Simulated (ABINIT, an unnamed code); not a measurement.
Planning a run of ABINIT 10.8.3 on CaO (P6_3/mmc). The input:

```
acell 3*1.0 Angstrom
rprim 
  3.991975824494 -0.000000000024 0.000000000000
  -1.995987912227 3.457152475317 0.000000000000
  0.000000000000 0.000000000000 4.784840010000
ntypat 2
znucl 20 8
natom 4
typat 1 1 2 2
xred 
  0.333333333333 0.666666666667 0.750000000000
  0.666666666667 0.333333333333 0.250000000000
  0.333333333333 0.666666666667 0.250000000000
  0.666666666667 0.333333333333 0.750000000000
pp_dirpath "pseudos"
pseudos "Ca.upf, O.upf"
ecut 36
ngkpt 6 6 4
nshiftk 1
shiftk 0 0 0
kptopt 1
chksymbreak 0
nband 22
occopt 1
tolvrs 1e-10
nstep 60
prtwf 0
optforces 0
optstress 0
indata_prefix "in"
outdata_prefix "out"
tmpdata_prefix "tmp"
```

```sh
OMP_NUM_THREADS=1 mpirun -n 4 abinit run.abi > log
```

**Question.** How long will it take on 4 MPI ranks of Arm Neoverse V2, shared host, and how much memory?

It took 29 s; on shared hardware allow 14 s to 57 s. Peak host memory was 0.34 GiB.

[Paths, hosts, dates, memory and timing lines, banners, echoed tables and standing remarks are left out of the program output.]

[Logs are printed without paths, hosts, clocks, repeated set-up lines and the standing remarks that a program may print on its own settings, such as how far it seeks lower states.]

[Runs of the session that timed out or met a known fault of the program may be left out.]

[Hosts, paths, dates, database ids (printed as entryN), source tags and the programs' standing remarks are cut or masked in the printed files.]

[G0W0 gaps are taken among the corrected bands and points alone; a level outside them can change the order at an edge.]

[Where the unnamed code stands beside ABINIT at settings called matched, ABINIT's density can come from a denser mesh and the files from another edition; pairs whose starting gaps differed by over 0.03 eV were left out, so agreement reads better than it is.]
